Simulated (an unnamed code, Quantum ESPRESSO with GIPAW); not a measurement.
## 31P and 1H NMR of KH2PO4, calculated

The task is to compute NMR shifts of KH2PO4 site by site and to simulate its spectra.

Main program and level: Quantum ESPRESSO with GIPAW 8.0dev (patched build); DFT, PBEsol, plane-wave PAW (pslibrary 1.0.0 recipes), scalar-relativistic, GIPAW; a patched development version of the program.

### Step 1. Set-up

The structure is orthorhombic, space group Fdd2 (No. 43). Conventional cell: a = 10.440 Å, b = 10.530 Å, c = 6.900 Å, α = 90.00°, β = 90.00°, γ = 90.00°. Nearest to K lie 8 O at 2.79 to 2.89 Å. Nearest to P lie 4 O at 1.54 to 1.57 Å. Nearest to O lie 2 H at 1.32 to 2.55 Å and 1 P at 1.54 Å and 2 K at 2.79 to 2.84 Å. O has 2 H at 1.11 to 2.60 Å and 1 P at 1.57 Å and 2 K at 2.81 to 2.89 Å nearest. Nearest to H lie 1 O at 1.11 Å. Farther neighbours and most contacts between anions are not listed.

The cell is an entry of the Crystallography Open Database; it need not be the form that is stable at ambient conditions.

This structure had its atoms relaxed beforehand (DFT, PBEsol, plane-wave PAW (pslibrary 1.0.0 recipes), Quantum ESPRESSO with GIPAW), starting from the database entry, since shieldings follow bond lengths closely.

### Step 2. The SCF step

The shielding is a linear response of the occupied states, which this run provides. It is converged far beyond what an energy needs, since the response uses the wavefunctions themselves. No empty states are asked for: the response is solved without them. The mesh has a spacing of 0.42 Å⁻¹ at most, and the FFT grid is set by hand so that the symmetry maps it on itself, as gipaw.x requires. The PAW files were made with ld1.x from the pslibrary 1.0.0 recipes, with GIPAW reconstruction switched on.

scf.in

```
&control
  calculation = 'scf'
  prefix = 'x'
  outdir = './tmp/'
  pseudo_dir = './'
/
&system
  ibrav = 0
  nat = 16
  ntyp = 4
  ecutwfc = 55
  ecutrho = 330
  nbnd = 40
  nr1 = 96
  nr2 = 96
  nr3 = 96
/
&electrons
  conv_thr = 1.0d-10
  mixing_beta = 0.7
  electron_maxstep = 100
/
ATOMIC_SPECIES
  K 39.098 K.pbesol-spn-kjpaw_psl.1.0.0-gipaw.UPF
  P 30.974 P.pbesol-n-kjpaw_psl.1.0.0-gipaw.UPF
  O 15.999 O.pbesol-n-kjpaw_psl.1.0.0-gipaw.UPF
  H 1.008 H.pbesol-kjpaw_psl.1.0.0-gipaw.UPF
CELL_PARAMETERS angstrom
  0.00000000 5.26500000 3.45000000
  5.22000000 0.00000000 3.45000000
  5.22000000 5.26500000 0.00000000
ATOMIC_POSITIONS crystal
  K 0.76033055 0.76033055 0.73966945
  K 0.51033055 0.51033055 0.48966945
  P 0.24998075 0.24998075 0.25001925
  P -0.00001925 -0.00001925 0.00001925
  O 0.27804073 0.97654041 0.28578051
  O 0.97654041 0.27804073 0.45963835
  O 0.96421949 0.79036165 0.97195927
  O 0.79036165 0.96421949 0.27345959
  O 0.29956215 0.46875998 0.96727175
  O 0.46875998 0.29956215 0.26440612
  O 0.28272825 0.98559388 0.95043785
  O 0.98559388 0.28272825 0.78124002
  H 0.14588193 0.61490348 0.97149095
  H 0.61490348 0.14588193 0.26772364
  H 0.27850905 0.98227636 0.10411807
  H 0.98227636 0.27850905 0.63509652
K_POINTS automatic
  3 3 3 0 0 0
```

Started as:

```console
mpirun -np 4 pw.x -nk 4 -in scf.in > scf.out
```

Log:

```text
using ibrav=0 with symmetry is DISCOURAGED, use correct ibrav instead

     bravais-lattice index     =            0
     lattice parameter (alat)  =      11.8952  a.u.
     unit-cell volume          =    1279.7189 (a.u.)^3
     number of atoms/cell      =           16
     number of atomic types    =            4
     number of electrons       =        80.00
     number of Kohn-Sham states=           40
     kinetic-energy cutoff     =      55.0000  Ry
     charge density cutoff     =     330.0000  Ry
     scf convergence threshold =      1.0E-10
     mixing beta               =       0.7000
     number of iterations used =            8  plain     mixing
     Exchange-correlation= SLA-PW-PSX-PSC
                           (   1   4  10   8   0   0   0)
[...]
K                 9.00    39.09800     K ( 1.00)
     P                 5.00    30.97400     P ( 1.00)
     O                 6.00    15.99900     O ( 1.00)
     H                 1.00     1.00800     H ( 1.00)

      4 Sym. Ops. (no inversion) found ( 2 have fractional translation)
[...]
number of k points=     8
[...]
Dense  grid:   129629 G-vectors     FFT dimensions: (  96,  96,  96)

     Smooth grid:    70447 G-vectors     FFT dimensions: (  60,  60,  72)

     Check: negative core charge=   -0.000004

     Initial potential from superposition of free atoms

     starting charge      79.9625, renormalised to      80.0000
     Starting wfcs are   60 randomized atomic wfcs

     Self-consistent Calculation

     iteration #  1     ecut=    55.00 Ry     beta= 0.70
     Davidson diagonalization with overlap
     ethr =  1.00E-02,  avg # of iterations =  2.0

     total energy              =    -663.82331950 Ry
     estimated scf accuracy    <       3.56175721 Ry

     iteration #  2     ecut=    55.00 Ry     beta= 0.70
     Davidson diagonalization with overlap
     ethr =  4.45E-03,  avg # of iterations =  9.2

     total energy              =    -665.98500797 Ry
     estimated scf accuracy    <       2.56826819 Ry

     iteration #  3     ecut=    55.00 Ry     beta= 0.70
     Davidson diagonalization with overlap
     ethr =  3.21E-03,  avg # of iterations =  2.0

     total energy              =    -665.82851521 Ry
     estimated scf accuracy    <       0.64700075 Ry

[...]
total energy              =    -666.41302592 Ry
[...]
iteration # 31     ecut=    55.00 Ry     beta= 0.70
     Davidson diagonalization with overlap
     ethr =  1.95E-13,  avg # of iterations =  3.8

     total energy              =    -666.41302592 Ry
     estimated scf accuracy    <          8.1E-10 Ry

     iteration # 32     ecut=    55.00 Ry     beta= 0.70
     Davidson diagonalization with overlap
     ethr =  1.95E-13,  avg # of iterations =  7.8

     End of self-consistent calculation
     [one-electron energies left out]

!    total energy              =    -666.41302592 Ry
     total all-electron energy =     -4977.263815 Ry
     estimated scf accuracy    <          5.5E-11 Ry

     The total energy is the sum of the following terms:
     one-electron contribution =    -180.16342266 Ry
     hartree contribution      =     130.56215157 Ry
     xc contribution           =     -93.79777132 Ry
     ewald contribution        =    -260.18254014 Ry
     one-center paw contrib.   =    -262.83144336 Ry

     convergence has been achieved in  32 iterations
[...]
JOB DONE.
```

The job ended after 98 s (4 MPI ranks of Intel Xeon 6975P-C (Granite Rapids), shared host; peak memory 1.2 GiB; 6.5 min of CPU time).

It converged in 32 cycles to an estimated accuracy of 5e-11 Ry, on 8 irreducible k-points.

### Step 3. Shieldings

A uniform field breaks periodicity, so gipaw.x applies it as a wave of small q and takes the limit. It solves for the first-order states, builds the induced current and gets the field at each nucleus by Biot–Savart; the PAW spheres add what the smooth waves miss near the nuclei. pawproj makes the reconstruction use the PAW data sets' own projectors.

nmr.in

```
&inputgipaw
  job = 'nmr'
  prefix = 'x'
  tmp_dir = './tmp/'
  restart_mode = 'from_scratch'
  verbosity = 'low'
  q_gipaw = 0.01
  spline_ps = .true.
  conv_threshold = 1.0d-11
  use_nmr_macroscopic_shape = .false.
  pawproj(1) = .true.
  pawproj(2) = .true.
  pawproj(3) = .true.
  pawproj(4) = .true.
/
```

Started as:

```console
mpirun -np 4 gipaw.x -in nmr.in > nmr.out
```

Log:

```text
[banner, memory and clock lines left out]
[a note of our patched build left out]

     Parallelizing q-star over 1 images

     IMPORTANT: XC functional enforced from input :
     Exchange-correlation= PBESOL
                           (   1   4  10   8   0   0   0)
     Any further DFT definition will be discarded
     Please, verify this is what you really want

     Check: negative core charge=   -0.000004
[...]
projs nearly linearly dependent: l=0  n1,n2= 1, 2  s=  0.99583929
[...]
projs nearly linearly dependent: l=0  n1,n2= 1, 2  s=  0.99970544
[...]
alpha_pv=     53.1065 eV

     spline_ps is .false., expect some extrapolation errors

     q-space interpolation up to    66.00 Rydberg

     GIPAW job: nmr
     NMR macroscopic correction: no
[...]
Computing the magnetic susceptibility     isolve=0    ethr=  0.1000E-10
     Starting from scratch
     k-point #    1 of     8      pool #  1    cpu time:       2.6
[...]
End of magnetic susceptibility calculation

     f-sum rule (1st term):
           -77.9274          0.0000          0.0000
             0.0000        -77.9377         -0.0000
            -0.0000          0.0000        -77.8721

     f-sum rule (2nd term):
            -1.6161         -0.0000         -0.0000
            -0.0000         -1.6058          0.0000
             0.0000          0.0000         -1.6712

     f-sum rule (should be   -79.5376):
           -79.5434          0.0000          0.0000
             0.0000        -79.5435         -0.0000
            -0.0000          0.0000        -79.5433

[... susceptibilities left out ...]
     Contributions to the NMR chemical shifts: -------------------------------

     Macroscopic shape contribution in ppm:                    0.00
             0.0000          0.0000          0.0000
             0.0000          0.0000          0.0000
             0.0000          0.0000          0.0000

     Core contribution in ppm:

     Atom  1  K   pos: (  1.243912  1.254635  0.833450)  core sigma:        1192.38
     Atom  2  K   pos: (  0.829275  0.836423  0.559408)  core sigma:        1192.38
     Atom  3  P   pos: (  0.414637  0.418212  0.274021)  core sigma:         907.87
     Atom  4  P   pos: (  0.000000  0.000000 -0.000021)  core sigma:         907.87
     Atom  5  O   pos: (  1.046811  0.471593  0.687616)  core sigma:         270.50
     Atom  6  O   pos: (  0.611738  1.201254  0.687616)  core sigma:         270.50
     Atom  7  O   pos: (  1.461448  1.619465  0.961657)  core sigma:         270.50
     Atom  8  O   pos: (  1.026376  0.889805  0.961657)  core sigma:         270.50
     Atom  9  O   pos: (  1.190865  1.059610  0.421105)  core sigma:         270.50
     Atom 10  O   pos: (  0.467685  0.613237  0.421105)  core sigma:         270.50
     Atom 11  O   pos: (  1.605502  1.031449  0.695147)  core sigma:         270.50
     Atom 12  O   pos: (  0.882322  1.477821  0.695147)  core sigma:         270.50
     Atom 13  H   pos: (  1.315557  0.934597  0.416974)  core sigma:           0.00
     Atom 14  H   pos: (  0.342993  0.738250  0.416974)  core sigma:           0.00
     Atom 15  H   pos: (  0.900919  0.320038  0.691016)  core sigma:           0.00
     Atom 16  H   pos: (  0.757630  1.352809  0.691016)  core sigma:           0.00

     Bare contribution in ppm:

     Atom  1  K   pos: (  1.243912  1.254635  0.833450)  bare sigma:         120.55
[...]
Atom  2  K   pos: (  0.829275  0.836423  0.559408)  bare sigma:         120.55
[...]
Atom  3  P   pos: (  0.414637  0.418212  0.274021)  bare sigma:         -43.18
[...]
Atom  4  P   pos: (  0.000000  0.000000 -0.000021)  bare sigma:         -43.18
[...]
Atom  5  O   pos: (  1.046811  0.471593  0.687616)  bare sigma:          38.66
[...]
Atom  6  O   pos: (  0.611738  1.201254  0.687616)  bare sigma:          38.66
[...]
Atom  7  O   pos: (  1.461448  1.619465  0.961657)  bare sigma:          38.66
[...]
Atom  8  O   pos: (  1.026376  0.889805  0.961657)  bare sigma:          38.66
[...]
Atom  9  O   pos: (  1.190865  1.059610  0.421105)  bare sigma:          42.10
[...]
Atom 10  O   pos: (  0.467685  0.613237  0.421105)  bare sigma:          42.10
[...]
Atom 11  O   pos: (  1.605502  1.031449  0.695147)  bare sigma:          42.10
[...]
Atom 12  O   pos: (  0.882322  1.477821  0.695147)  bare sigma:          42.10
[...]
Atom 13  H   pos: (  1.315557  0.934597  0.416974)  bare sigma:           4.64
[...]
Atom 14  H   pos: (  0.342993  0.738250  0.416974)  bare sigma:           4.64
[...]
Atom 15  H   pos: (  0.900919  0.320038  0.691016)  bare sigma:           4.64
[...]
Atom 16  H   pos: (  0.757630  1.352809  0.691016)  bare sigma:           4.64
[...]
Diamagnetic contribution in ppm:

     Atom  1  K   pos: (  1.243912  1.254635  0.833450)  dia sigma:          -3.51
[...]
Atom  3  P   pos: (  0.414637  0.418212  0.274021)  para_oo sigma:          -3.91
[...]
Atom  4  P   pos: (  0.000000  0.000000 -0.000021)  para_oo sigma:          -3.91
[...]
Atom  5  O   pos: (  1.046811  0.471593  0.687616)  para_oo sigma:          -3.25
[...]
Atom  6  O   pos: (  0.611738  1.201254  0.687616)  para_oo sigma:          -3.25
[...]
Atom  7  O   pos: (  1.461448  1.619465  0.961657)  para_oo sigma:          -3.25
[...]
Atom  8  O   pos: (  1.026376  0.889805  0.961657)  para_oo sigma:          -3.25
[...]
Atom  9  O   pos: (  1.190865  1.059610  0.421105)  para_oo sigma:          -2.62
[...]
Atom 10  O   pos: (  0.467685  0.613237  0.421105)  para_oo sigma:          -2.62
[...]
Atom 11  O   pos: (  1.605502  1.031449  0.695147)  para_oo sigma:          -2.62
[...]
Atom 12  O   pos: (  0.882322  1.477821  0.695147)  para_oo sigma:          -2.62
[...]
Atom 13  H   pos: (  1.315557  0.934597  0.416974)  para_oo sigma:           0.00
[...]
Atom 14  H   pos: (  0.342993  0.738250  0.416974)  para_oo sigma:           0.00
[...]
Atom 15  H   pos: (  0.900919  0.320038  0.691016)  para_oo sigma:           0.00
[...]
Atom 16  H   pos: (  0.757630  1.352809  0.691016)  para_oo sigma:           0.00
[...]
Paramagnetic US L_R Q_R contribution in ppm:

     Atom  1  K   pos: (  1.243912  1.254635  0.833450)  para_lq sigma:         105.82
[...]
Atom  2  K   pos: (  0.829275  0.836423  0.559408)  para_lq sigma:         105.82
[...]
Atom  3  P   pos: (  0.414637  0.418212  0.274021)  para_lq sigma:          23.50
[...]
Atom  4  P   pos: (  0.000000  0.000000 -0.000021)  para_lq sigma:          23.50
[...]
Atom  5  O   pos: (  1.046811  0.471593  0.687616)  para_lq sigma:        -206.53
[...]
Atom  6  O   pos: (  0.611738  1.201254  0.687616)  para_lq sigma:        -206.53
[...]
Atom  7  O   pos: (  1.461448  1.619465  0.961657)  para_lq sigma:        -206.53
[...]
Atom  8  O   pos: (  1.026376  0.889805  0.961657)  para_lq sigma:        -206.53
[...]
Atom  9  O   pos: (  1.190865  1.059610  0.421105)  para_lq sigma:        -204.71
[...]
Atom 10  O   pos: (  0.467685  0.613237  0.421105)  para_lq sigma:        -204.71
[...]
Atom 11  O   pos: (  1.605502  1.031449  0.695147)  para_lq sigma:        -204.71
[...]
Atom 12  O   pos: (  0.882322  1.477821  0.695147)  para_lq sigma:        -204.71
[...]
Atom 13  H   pos: (  1.315557  0.934597  0.416974)  para_lq sigma:           0.00
[...]
Atom 14  H   pos: (  0.342993  0.738250  0.416974)  para_lq sigma:           0.00
[...]
Atom 15  H   pos: (  0.900919  0.320038  0.691016)  para_lq sigma:           0.00
[...]
Atom 16  H   pos: (  0.757630  1.352809  0.691016)  para_lq sigma:           0.00
[...]
Total NMR chemical shifts in ppm: ---------------------------------------
     (adopting the Simpson convention for anisotropy and asymmetry)-----------

     Atom  1  K   pos: (  1.243912  1.254635  0.833450)  Total sigma:        1187.38
          1185.0969          3.3203          0.0000
            -2.7972       1183.3157          0.0000
            -0.0000          0.0000       1193.7225

     K       1    anisotropy:      9.52    eta:    0.2926
[...]
Atom  2  K   pos: (  0.829275  0.836423  0.559408)  Total sigma:        1187.38
[... its tensor is left out ...]
     Atom  3  P   pos: (  0.414637  0.418212  0.274021)  Total sigma:         264.33
           282.9322        -22.1687          0.0000
             3.5707        224.8569          0.0000
             0.0000         -0.0000        285.2136

     P       3    anisotropy:    -61.39    eta:    0.0202
[...]
Atom  4  P   pos: (  0.000000  0.000000 -0.000021)  Total sigma:         264.33
[... its tensor is left out ...]
     Atom  5  O   pos: (  1.046811  0.471593  0.687616)  Total sigma:         138.52
           160.7877          3.0587         26.8686
             2.1830        130.7354         -8.0782
            21.3743         -1.7554        124.0434

     O       5    anisotropy:     51.32    eta:    0.6346
[...]
Atom  6  O   pos: (  0.611738  1.201254  0.687616)  Total sigma:         138.52
[... its tensor is left out ...]
     Atom  7  O   pos: (  1.461448  1.619465  0.961657)  Total sigma:         138.52
[... its tensor is left out ...]
     Atom  8  O   pos: (  1.026376  0.889805  0.961657)  Total sigma:         138.52
[... its tensor is left out ...]
     Atom  9  O   pos: (  1.190865  1.059610  0.421105)  Total sigma:         151.09
           133.2836          1.2096         -7.8317
             2.1106        174.3197        -32.5121
            -3.8886        -30.1331        145.6691

     O       9    anisotropy:     65.53    eta:    0.2501
[...]
Atom 10  O   pos: (  0.467685  0.613237  0.421105)  Total sigma:         151.09
[... its tensor is left out ...]
     Atom 11  O   pos: (  1.605502  1.031449  0.695147)  Total sigma:         151.09
[... its tensor is left out ...]
     Atom 12  O   pos: (  0.882322  1.477821  0.695147)  Total sigma:         151.09
[... its tensor is left out ...]
     Atom 13  H   pos: (  1.315557  0.934597  0.416974)  Total sigma:           5.39
            11.7731        -20.8257          1.1409
           -20.4670         13.2336         -1.9346
             0.6723         -1.4031         -8.8253

     H      13    anisotropy:     41.77    eta:    0.0452
[...]
Atom 14  H   pos: (  0.342993  0.738250  0.416974)  Total sigma:           5.39
[... its tensor is left out ...]
     Atom 15  H   pos: (  0.900919  0.320038  0.691016)  Total sigma:           5.39
[... its tensor is left out ...]
     Atom 16  H   pos: (  0.757630  1.352809  0.691016)  Total sigma:           5.39
[... its tensor is left out ...]
```

Wall time 6.3 min (4 MPI ranks); peak memory 1.1 GiB.

The f-sum rule is met to 0.0059 of 79.5 (0.007 %). Converged shieldings require that this miss be small, but a small miss does not prove them.

From the symmetric part of each tensor, with principal values σ11 ≤ σ22 ≤ σ33: σ_iso is their mean, the span is σ33 − σ11 and the skew 3(σ_iso − σ22)/span. (gipaw.x prints an anisotropy in another convention.)

```csv
site,atom no.,atoms in cell,σ_iso (ppm),span (ppm),skew
K,1,2,1187.4,10.4,0.64
P,3,2,264.3,61.8,-0.97
O(1),5,4,138.5,62.2,0.30
O(2),9,4,151.1,71.0,0.69
H,13,4,5.39,42.40,0.94
```

The macroscopic shape term is switched off. For a spherical sample the valence susceptibility of this run would add about 8 ppm to every site, a rough estimate, since the susceptibility converges slowly and lacks part of the PAW terms. Differences within the crystal don't depend on it, but shieldings of different compounds can't be compared to better than a few ppm without it.

In this run the largest span is that of O(2) (site symmetry 1), with principal values 123.8, 134.7 and 194.8 ppm.

How the isotropic values are made up (ppm). The core part is that of the free atom's core; bare is the current of the smooth valence states; the last two are what the PAW spheres add to the diamagnetic and the paramagnetic current:

```csv
site,core,bare,"reconstruction, dia","reconstruction, para"
K,1192.4,120.6,-3.5,-122.0
P,907.9,-43.2,-2.0,-598.3
O(1),270.5,38.7,17.8,-188.4
O(2),270.5,42.1,18.0,-179.5
H,0.0,4.6,0.8,0.0
```

(Part 1 of 2 ends here.)

[Banner, clock, file and message-heading lines were taken out of the pw.x and gipaw.x logs.]

[Logs are printed without paths, hosts, clocks, repeated set-up lines and the standing remarks that a program may print on its own settings, such as how far it seeks lower states.]

[Hosts, paths, dates, database ids (printed as entryN), source tags and the programs' standing remarks are cut or masked in the printed files.]

[Where no reference line passes its bar on scatter, no shift is given, so a measured shift of this compound may stand uncompared.]
